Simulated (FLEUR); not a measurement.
# How the functional moves the magnetism of GaFe3, part 2 of 3

Aim: see how far the moments and order energies of GaFe3 move with the functional, and what each set costs.

FLEUR MaX-R8.1; several functionals; all-electron FLAPW, Dirac cores, scalar-relativistic bands.

So far, largest spin moment in the muffin-tin sphere (μB): step 2 (rung 1 (LDA (VWN)), start ferro +++, LDA LAPW, FLEUR) 2.39; step 3 (ferrimagnetic, start moments [0.0, 2.8, 2.8, -2.8] μB, LDA LAPW, FLEUR) 2.07; step 4 (PBE LAPW) 2.44.

### Step 5. Set 2 (PBE), start ferri ++-

Level of this step: PBE; all-electron FLAPW, Dirac cores, scalar-relativistic bands (FLEUR).

Input file inp.xml:

```
<?xml version="1.0" encoding="UTF-8" standalone="no"?>
<fleurInput fleurInputVersion="0.39">
   <comment>
      GaFe3
   </comment>
   <calculationSetup>
      <cutoffs Kmax="3.6" Gmax="14.4" GmaxXC="14.4" numbands="0"/>
      <scfLoop itmax="90" minDistance="0.00002" maxIterBroyd="15" imix="Anderson" alpha="0.05" precondParam="0.0" spinf="2.0" sdNocoIR="T"/>
      <coreElectrons ctail="T" frcor="F" kcrel="0" coretail_lmax="0"/>
      <xcFunctional name="pbe" relativisticCorrections="F"/>
      <magnetism jspins="2"/>
      <soc l_soc="F" theta="0.0" phi="0.0" spav="F"/>
      <expertModes spex="0" secvar="F"/>
      <geometryOptimization l_f="F" forcealpha="1.0" forcemix="BFGS" epsdisp="0.00001" epsforce="0.00001"/>
      <ldaU l_linMix="F" mixParam="0.05" spinf="1.0"/>
   </calculationSetup>
   <cell>
      <bzIntegration valenceElectrons="61.0" mode="hist" fermiSmearingEnergy="0.00183747">
         <kPointListSelection listName="default-1"/>
         <xi:include xmlns:xi="http://www.w3.org/2001/XInclude" href="kpts.xml"> </xi:include>
      </bzIntegration>
      <xi:include xmlns:xi="http://www.w3.org/2001/XInclude" href="sym.xml"> </xi:include>
      <bulkLattice scale="1.0">
         <bravaisMatrix>
            <row-1>    6.9938763871446001     0.0000000000000000     0.0000000000000000</row-1>
            <row-2>    0.0000000000000000     6.9938763871446001     0.0000000000000000</row-2>
            <row-3>    0.0000000000000000     0.0000000000000000     6.9938763871446001</row-3>
         </bravaisMatrix>
      </bulkLattice>
   </cell>
   <atomSpecies>
      <species name="Gallium (Ga)" element="Ga" atomicNumber="31">
         <mtSphere radius="2.41" gridPoints="797" logIncrement="0.016"/>
         <atomicCutoffs lmax="10" lnonsphr="8"/>
         <electronConfig flipSpins="F">
            <coreConfig>(1s1/2) (2s1/2) (2p1/2) (2p3/2) (3s1/2) (3p1/2) (3p3/2)</coreConfig>
            <valenceConfig>(4s1/2) (3d3/2) (3d5/2) (4p1/2) (4p3/2)</valenceConfig>
            <stateOccupation state="(4p1/2)" spinUp="0.166667" spinDown="0.166667"/>
            <stateOccupation state="(4p3/2)" spinUp="0.333333" spinDown="0.333333"/>
         </electronConfig>
         <energyParameters s="4" p="4" d="3" f="4"/>
      </species>
      <species name="Iron (Fe) 2.800" element="Fe" atomicNumber="26">
         <mtSphere radius="2.41" gridPoints="797" logIncrement="0.015"/>
         <atomicCutoffs lmax="10" lnonsphr="8"/>
         <electronConfig flipSpins="F">
            <coreConfig>(1s1/2) (2s1/2) (2p1/2) (2p3/2)</coreConfig>
            <valenceConfig>(3s1/2) (3p1/2) (3p3/2) (4s1/2) (3d3/2) (3d5/2)</valenceConfig>
            <stateOccupation state="(3d3/2)" spinUp="1.4" spinDown="1.0"/>
            <stateOccupation state="(3d5/2)" spinUp="3.0" spinDown="0.6"/>
         </electronConfig>
         <energyParameters s="4" p="4" d="3" f="4"/>
         <lo type="SCLO" l="0" n="3" eDeriv="0"/>
         <lo type="SCLO" l="1" n="3" eDeriv="0"/>
      </species>
      <species name="Iron (Fe) -2.800" element="Fe" atomicNumber="26">
         <mtSphere radius="2.41" gridPoints="797" logIncrement="0.015"/>
         <atomicCutoffs lmax="10" lnonsphr="8"/>
         <electronConfig flipSpins="F">
            <coreConfig>(1s1/2) (2s1/2) (2p1/2) (2p3/2)</coreConfig>
            <valenceConfig>(3s1/2) (3p1/2) (3p3/2) (4s1/2) (3d3/2) (3d5/2)</valenceConfig>
            <stateOccupation state="(3d3/2)" spinUp="1.0" spinDown="1.4"/>
            <stateOccupation state="(3d5/2)" spinUp="0.6" spinDown="3.0"/>
         </electronConfig>
         <energyParameters s="4" p="4" d="3" f="4"/>
         <lo type="SCLO" l="0" n="3" eDeriv="0"/>
         <lo type="SCLO" l="1" n="3" eDeriv="0"/>
      </species>
   </atomSpecies>
   <atomGroups>
      <atomGroup species="Gallium (Ga)">
         <relPos label="                   1">.0000000000 .0000000000 .0000000000</relPos>
         <force calculate="T" relaxXYZ="TTT"/>
      </atomGroup>
      <atomGroup species="Iron (Fe) 2.800">
         <relPos label="                   2">.0000000000 1.000/2.000 1.000/2.000</relPos>
         <relPos label="                   3">1.000/2.000 .0000000000 1.000/2.000</relPos>
         <force calculate="T" relaxXYZ="TTT"/>
      </atomGroup>
      <atomGroup species="Iron (Fe) -2.800">
         <relPos label="                   4">1.000/2.000 1.000/2.000 .0000000000</relPos>
         <force calculate="T" relaxXYZ="TTT"/>
      </atomGroup>
   </atomGroups>
   <output dos="F" band="F" slice="F">
      <bandDOS minEnergy="-.5*Htr" maxEnergy="0.5*Htr" sigma="0.015" storeEVData="T"/>
      <plotting iplot="0" polar="F">
         <plot TwoD="T" vec1="  1.0  0.0  0.0" vec2="  0.0  1.0  0.0" vec3="  0.0  0.0  1.0" zero="  0.0  0.0  0.0" file="plot"/>
      </plotting>
      <moessbauerParams electricFieldGradient="F" isomerShift="F" coreHyperfine="F" valenceHyperfine="F"/>
   </output>
</fleurInput>
```

Input file crystal.txt:

```
GaFe3
&input film=F cartesian=F /
3.70100000000  0.00000000000  0.00000000000
0.00000000000  3.70100000000  0.00000000000
0.00000000000  0.00000000000  3.70100000000
1.8897261246
1.0 1.0 1.0

4
31 0.00000000000  0.00000000000  0.00000000000
26 0.00000000000  0.50000000000  0.50000000000 : 2.800
26 0.50000000000  0.00000000000  0.50000000000 : 2.800
26 0.50000000000  0.50000000000  0.00000000000 : -2.800

&kpt div1=8 div2=8 div3=8 gamma=T /
```

Started as:

```sh
OMP_NUM_THREADS=1 inpgen -f crystal.txt > inpgen.log  # inp.xml is then edited as shown
OMP_NUM_THREADS=1 mpirun -n 2 fleur_MPI > fleur.log
```

Log:

```text
[banner, memory and clock lines left out]
Welcome to FLEUR        (www.flapw.de)
      MaX-Release 8.1          (www.max-centre.eu)

 ========== k-point set info ==========
 Selected k-point list: default-1
 k-point list type: mesh
 0 x 0 x 0
 Number of k points: 76

 [... set-up left out ...]
 Iteration:     1   Distance:      12.19671141 me/bohr^3
 Iteration:     2   Distance:      11.71582698 me/bohr^3
 Iteration:     3   Distance:       8.17760989 me/bohr^3
 Iteration:     4   Distance:       6.56181333 me/bohr^3
 Iteration:     5   Distance:       3.42465329 me/bohr^3
[...]
<sumOfEigenvalues value="    -3319.0791316324">
               <coreElectrons value="-3277.7205360787"/>
               <valenceElectrons value="-41.3585955538"/>
            </sumOfEigenvalues>
         [... left out ...]
            <freeEnergy value="-5762.5209345355"/>
            <extrapolationTo0K value="-5762.5202316264"/>
         </totalEnergy>
         <densityConvergence units="me/bohr^3">
            <chargeDensity spin="1" distance="0.0000082619"/>
            <chargeDensity spin="2" distance="0.0000076394"/>
            <overallChargeDensity distance="0.0000113181"/>
            <spinDensity distance="0.0000111867"/>
         </densityConvergence>
      </iteration>
```

Wall time 2.5 min (2 MPI ranks of Arm Neoverse V2, shared host); peak memory 0.21 GiB.

Numbers from this step:

* free energy: -156806.1829 eV
* program's band gap on this mesh (in a metal only a level spacing): 0.002622 eV
* magnetization: 2.167 μB
* final state: ferrimagnetic
* largest moment: 2.203 μB

This start lies +257.0 meV a seeded atom from the first, a change of +18.9 meV since set 1; its largest moment is 2.20 μB.

### Step 6. Set 3 (PBEsol), start ferro +++

inp.xml, as its differences from that of step 5:

```diff
@@ -9,3 +9,3 @@
       <coreElectrons ctail="T" frcor="F" kcrel="0" coretail_lmax="0"/>
-      <xcFunctional name="pbe" relativisticCorrections="F"/>
+      <xcFunctional name="PBEs" relativisticCorrections="F"/>
       <magnetism jspins="2"/>
@@ -55,15 +55,2 @@
       </species>
-      <species name="Iron (Fe) -2.800" element="Fe" atomicNumber="26">
-         <mtSphere radius="2.41" gridPoints="797" logIncrement="0.015"/>
-         <atomicCutoffs lmax="10" lnonsphr="8"/>
-         <electronConfig flipSpins="F">
-            <coreConfig>(1s1/2) (2s1/2) (2p1/2) (2p3/2)</coreConfig>
-            <valenceConfig>(3s1/2) (3p1/2) (3p3/2) (4s1/2) (3d3/2) (3d5/2)</valenceConfig>
-            <stateOccupation state="(3d3/2)" spinUp="1.0" spinDown="1.4"/>
-            <stateOccupation state="(3d5/2)" spinUp="0.6" spinDown="3.0"/>
-         </electronConfig>
-         <energyParameters s="4" p="4" d="3" f="4"/>
-         <lo type="SCLO" l="0" n="3" eDeriv="0"/>
-         <lo type="SCLO" l="1" n="3" eDeriv="0"/>
-      </species>
    </atomSpecies>
@@ -77,5 +64,2 @@
          <relPos label="                   3">1.000/2.000 .0000000000 1.000/2.000</relPos>
-         <force calculate="T" relaxXYZ="TTT"/>
-      </atomGroup>
-      <atomGroup species="Iron (Fe) -2.800">
          <relPos label="                   4">1.000/2.000 1.000/2.000 .0000000000</relPos>
```

crystal.txt, as its differences from that of step 5:

```diff
@@ -12,3 +12,3 @@
 26 0.50000000000  0.00000000000  0.50000000000 : 2.800
-26 0.50000000000  0.50000000000  0.00000000000 : -2.800
+26 0.50000000000  0.50000000000  0.00000000000 : 2.800
```

Log:

```text
[banner, memory and clock lines left out]
Welcome to FLEUR        (www.flapw.de)
      MaX-Release 8.1          (www.max-centre.eu)

 ========== k-point set info ==========
 Selected k-point list: default-1
 k-point list type: mesh
 0 x 0 x 0
 Number of k points: 36

 [... set-up left out ...]
 Iteration:     1   Distance:      11.18249695 me/bohr^3
 Iteration:     2   Distance:      10.66386393 me/bohr^3
 Iteration:     3   Distance:       6.85654472 me/bohr^3
 Iteration:     4   Distance:       4.05015633 me/bohr^3
 Iteration:     5   Distance:       3.53131676 me/bohr^3
[...]
<sumOfEigenvalues value="    -3316.2589983581">
               <coreElectrons value="-3274.8247818383"/>
               <valenceElectrons value="-41.4342165199"/>
            </sumOfEigenvalues>
         [... left out ...]
            <freeEnergy value="-5757.5955433977"/>
            <extrapolationTo0K value="-5757.5952857068"/>
         </totalEnergy>
         <densityConvergence units="me/bohr^3">
            <chargeDensity spin="1" distance="0.0000115035"/>
            <chargeDensity spin="2" distance="0.0000103572"/>
            <overallChargeDensity distance="0.0000189942"/>
            <spinDensity distance="0.0000108822"/>
         </densityConvergence>
      </iteration>
```

The job ended after 47 s (2 MPI ranks; peak memory 0.16 GiB).

This step gave:

* free energy: -156672.1562 eV
* program's band gap on this mesh (in a metal only a level spacing): 0.007223 eV
* magnetization: 7.035 μB
* final state: ferromagnetic, with opposed induced moments
* largest moment: 2.428 μB

The largest moment moves by -0.01 μB from set 2, at 0.87 times its CPU time.

### Step 7. Set 3 (PBEsol), start ferri ++-

inp.xml, as its differences from that of step 6:

```diff
@@ -55,2 +55,15 @@
       </species>
+      <species name="Iron (Fe) -2.800" element="Fe" atomicNumber="26">
+         <mtSphere radius="2.41" gridPoints="797" logIncrement="0.015"/>
+         <atomicCutoffs lmax="10" lnonsphr="8"/>
+         <electronConfig flipSpins="F">
+            <coreConfig>(1s1/2) (2s1/2) (2p1/2) (2p3/2)</coreConfig>
+            <valenceConfig>(3s1/2) (3p1/2) (3p3/2) (4s1/2) (3d3/2) (3d5/2)</valenceConfig>
+            <stateOccupation state="(3d3/2)" spinUp="1.0" spinDown="1.4"/>
+            <stateOccupation state="(3d5/2)" spinUp="0.6" spinDown="3.0"/>
+         </electronConfig>
+         <energyParameters s="4" p="4" d="3" f="4"/>
+         <lo type="SCLO" l="0" n="3" eDeriv="0"/>
+         <lo type="SCLO" l="1" n="3" eDeriv="0"/>
+      </species>
    </atomSpecies>
@@ -64,2 +77,5 @@
          <relPos label="                   3">1.000/2.000 .0000000000 1.000/2.000</relPos>
+         <force calculate="T" relaxXYZ="TTT"/>
+      </atomGroup>
+      <atomGroup species="Iron (Fe) -2.800">
          <relPos label="                   4">1.000/2.000 1.000/2.000 .0000000000</relPos>
```

crystal.txt, as its differences from that of step 6:

```diff
@@ -12,3 +12,3 @@
 26 0.50000000000  0.00000000000  0.50000000000 : 2.800
-26 0.50000000000  0.50000000000  0.00000000000 : 2.800
+26 0.50000000000  0.50000000000  0.00000000000 : -2.800
```

Log:

```text
[banner, memory and clock lines left out]
Welcome to FLEUR        (www.flapw.de)
      MaX-Release 8.1          (www.max-centre.eu)

 ========== k-point set info ==========
 Selected k-point list: default-1
 k-point list type: mesh
 0 x 0 x 0
 Number of k points: 76

 [... set-up left out ...]
 Iteration:     1   Distance:      12.61304977 me/bohr^3
 Iteration:     2   Distance:      12.08730033 me/bohr^3
 Iteration:     3   Distance:       8.06675099 me/bohr^3
 Iteration:     4   Distance:       6.35566884 me/bohr^3
 Iteration:     5   Distance:       2.69823393 me/bohr^3
[...]
<sumOfEigenvalues value="    -3316.4604411962">
               <coreElectrons value="-3274.9402643847"/>
               <valenceElectrons value="-41.5201768115"/>
            </sumOfEigenvalues>
         [... left out ...]
            <freeEnergy value="-5757.5674606512"/>
            <extrapolationTo0K value="-5757.5667229221"/>
         </totalEnergy>
         <densityConvergence units="me/bohr^3">
            <chargeDensity spin="1" distance="0.0000102892"/>
            <chargeDensity spin="2" distance="0.0000097726"/>
            <overallChargeDensity distance="0.0000093921"/>
            <spinDensity distance="0.0000177351"/>
         </densityConvergence>
      </iteration>
```

The job ended after 2.5 min (2 MPI ranks; peak memory 0.21 GiB).

Read from the output:

```
free energy                                                       : -156671.3920 eV
program's band gap on this mesh (in a metal only a level spacing) : 0.002378 eV
magnetization                                                     : 2.155 μB
final state                                                       : ferrimagnetic
largest moment                                                    : 2.189 μB
```

This start lies +254.7 meV a seeded atom from the first, a change of -2.2 meV since set 2; its largest moment is 2.19 μB.

### Step 8. Set 4 (revPBE), start ferro +++

inp.xml, as its differences from that of step 7:

```diff
@@ -9,3 +9,3 @@
       <coreElectrons ctail="T" frcor="F" kcrel="0" coretail_lmax="0"/>
-      <xcFunctional name="PBEs" relativisticCorrections="F"/>
+      <xcFunctional name="rpbe" relativisticCorrections="F"/>
       <magnetism jspins="2"/>
@@ -55,15 +55,2 @@
       </species>
-      <species name="Iron (Fe) -2.800" element="Fe" atomicNumber="26">
-         <mtSphere radius="2.41" gridPoints="797" logIncrement="0.015"/>
-         <atomicCutoffs lmax="10" lnonsphr="8"/>
-         <electronConfig flipSpins="F">
-            <coreConfig>(1s1/2) (2s1/2) (2p1/2) (2p3/2)</coreConfig>
-            <valenceConfig>(3s1/2) (3p1/2) (3p3/2) (4s1/2) (3d3/2) (3d5/2)</valenceConfig>
-            <stateOccupation state="(3d3/2)" spinUp="1.0" spinDown="1.4"/>
-            <stateOccupation state="(3d5/2)" spinUp="0.6" spinDown="3.0"/>
-         </electronConfig>
-         <energyParameters s="4" p="4" d="3" f="4"/>
-         <lo type="SCLO" l="0" n="3" eDeriv="0"/>
-         <lo type="SCLO" l="1" n="3" eDeriv="0"/>
-      </species>
    </atomSpecies>
@@ -77,5 +64,2 @@
          <relPos label="                   3">1.000/2.000 .0000000000 1.000/2.000</relPos>
-         <force calculate="T" relaxXYZ="TTT"/>
-      </atomGroup>
-      <atomGroup species="Iron (Fe) -2.800">
          <relPos label="                   4">1.000/2.000 1.000/2.000 .0000000000</relPos>
```

crystal.txt, as its differences from that of step 7:

```diff
@@ -12,3 +12,3 @@
 26 0.50000000000  0.00000000000  0.50000000000 : 2.800
-26 0.50000000000  0.50000000000  0.00000000000 : -2.800
+26 0.50000000000  0.50000000000  0.00000000000 : 2.800
```

Log:

```text
[banner, memory and clock lines left out]
Welcome to FLEUR        (www.flapw.de)
      MaX-Release 8.1          (www.max-centre.eu)

 ========== k-point set info ==========
 Selected k-point list: default-1
 k-point list type: mesh
 0 x 0 x 0
 Number of k points: 36

 ------------Calculation Setup---------------------------
 Number of PE/node        :            2
 Number of OMP-threads    :            1
 k-points in parallel     :            2
 pe's per k-point         :            1
 No of k-point loops      :           18
 Eigenvalue solver        :       lapack
[...]
Approximate size of matrices (H+S) per k-point:         0.001 GB
************FLEUR-Warning*****************
Error message: core-state search did not converge within the iteration limit; Continue with best solution found?
Error occurred in subroutine: differ
Hint: n=4 l=0 j=0.50000 state of atom with Z=26: achieved |de|=1.3603E-06, target=1.0000E-07. A finer radial mesh (smaller logIncrement / more gridPoints) may help reach full convergence.
Error from PE:0/2
*****************************************
Warnings not ignored. To make the warning nonfatal create a file 'JUDFT_WARN_ONLY' in the working directory or start FLEUR with the -warn_only command line option.
Memory (rank 0): 0.032 GB (peak 0.033 GB)
```

Elapsed: 2.7 s, on 2 MPI ranks; peak memory 0.08 GiB.

The run ended with an error.

The program's message: “core-state search did not converge within the iteration limit; Continue with best solution found?”

### Step 9. Set 4 (revPBE), start ferri ++-

inp.xml, as its differences from that of step 8:

```diff
@@ -55,2 +55,15 @@
       </species>
+      <species name="Iron (Fe) -2.800" element="Fe" atomicNumber="26">
+         <mtSphere radius="2.41" gridPoints="797" logIncrement="0.015"/>
+         <atomicCutoffs lmax="10" lnonsphr="8"/>
+         <electronConfig flipSpins="F">
+            <coreConfig>(1s1/2) (2s1/2) (2p1/2) (2p3/2)</coreConfig>
+            <valenceConfig>(3s1/2) (3p1/2) (3p3/2) (4s1/2) (3d3/2) (3d5/2)</valenceConfig>
+            <stateOccupation state="(3d3/2)" spinUp="1.0" spinDown="1.4"/>
+            <stateOccupation state="(3d5/2)" spinUp="0.6" spinDown="3.0"/>
+         </electronConfig>
+         <energyParameters s="4" p="4" d="3" f="4"/>
+         <lo type="SCLO" l="0" n="3" eDeriv="0"/>
+         <lo type="SCLO" l="1" n="3" eDeriv="0"/>
+      </species>
    </atomSpecies>
@@ -64,2 +77,5 @@
          <relPos label="                   3">1.000/2.000 .0000000000 1.000/2.000</relPos>
+         <force calculate="T" relaxXYZ="TTT"/>
+      </atomGroup>
+      <atomGroup species="Iron (Fe) -2.800">
          <relPos label="                   4">1.000/2.000 1.000/2.000 .0000000000</relPos>
```

crystal.txt, as its differences from that of step 8:

```diff
@@ -12,3 +12,3 @@
 26 0.50000000000  0.00000000000  0.50000000000 : 2.800
-26 0.50000000000  0.50000000000  0.00000000000 : 2.800
+26 0.50000000000  0.50000000000  0.00000000000 : -2.800
```

Log:

```text
[banner, memory and clock lines left out]
Welcome to FLEUR        (www.flapw.de)
      MaX-Release 8.1          (www.max-centre.eu)

 ========== k-point set info ==========
 Selected k-point list: default-1
 k-point list type: mesh
 0 x 0 x 0
 Number of k points: 76

 ------------Calculation Setup---------------------------
 Number of PE/node        :            2
 Number of OMP-threads    :            1
 k-points in parallel     :            2
 pe's per k-point         :            1
 No of k-point loops      :           38
 Eigenvalue solver        :       lapack
[...]
Approximate size of matrices (H+S) per k-point:         0.001 GB
************FLEUR-Warning*****************
Error message: core-state search did not converge within the iteration limit; Continue with best solution found?
Error occurred in subroutine: differ
Hint: n=4 l=0 j=0.50000 state of atom with Z=26: achieved |de|=1.3603E-06, target=1.0000E-07. A finer radial mesh (smaller logIncrement / more gridPoints) may help reach full convergence.
Error from PE:0/2
*****************************************
Warnings not ignored. To make the warning nonfatal create a file 'JUDFT_WARN_ONLY' in the working directory or start FLEUR with the -warn_only command line option.
Memory (rank 0): 0.032 GB (peak 0.032 GB)
```

It took 2.7 s on 2 MPI ranks; peak memory 0.08 GiB.

The run ended with an error.

The program's message: “core-state search did not converge within the iteration limit; Continue with best solution found?”

(Continued in part 3 of 3.)

[Logs and program files are shortened in this print: banners, set-up blocks, solver, clock and traceback lines can be left out without a mark of their own.]

[Logs are printed without paths, hosts, clocks, repeated set-up lines and the standing remarks that a program may print on its own settings, such as how far it seeks lower states.]

[Hosts, paths, dates, database ids (printed as entryN), source tags and the programs' standing remarks are cut or masked in the printed files.]

[Where a cell is said to come from a database of computed structures, the database is the Materials Project.]
